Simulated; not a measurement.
Records of electronic-structure calculations.

Be2Si (Fm-3m): the cell at rest. The structure is cubic, space group Fm-3m (No. 225). The conventional cell has a = 5.283 Å, b = 5.283 Å, c = 5.283 Å, α = 90.00°, β = 90.00°, γ = 90.00°. Be has 4 Si at 2.29 Å nearest. Nearest to Si lie 8 Be at 2.29 Å. Farther neighbours are not listed. The calculation used DFT PBE, scalar-relativistic, plane waves, norm-conserving pseudopotentials, with cutoff 1800 eV, 12×12×12 k-mesh, Methfessel-Paxton occupations, smearing width 0.15 eV in one of its runs. The space group after relaxation (within 0.01 Å) is Fm-3m. The lattice constant a is 5.283 Å, the lattice constant b is 5.283 Å and the lattice constant c is 5.283 Å. The volume per atom is 12.3 Å³. It took 3 runs, 20 s in all on 4 threads of Arm Neoverse V2, shared host (the runs of this entry). The forces vanish by symmetry and the pressure is 0.000 GPa, within the tolerances set. The cell now holds 12.29 Å³/atom. The relaxation keeps the symmetry of its start, so it says nothing on stability against lower symmetry.

[Hosts, paths, dates, database ids (printed as entryN), source tags and the programs' standing remarks are cut or masked in the printed files.]
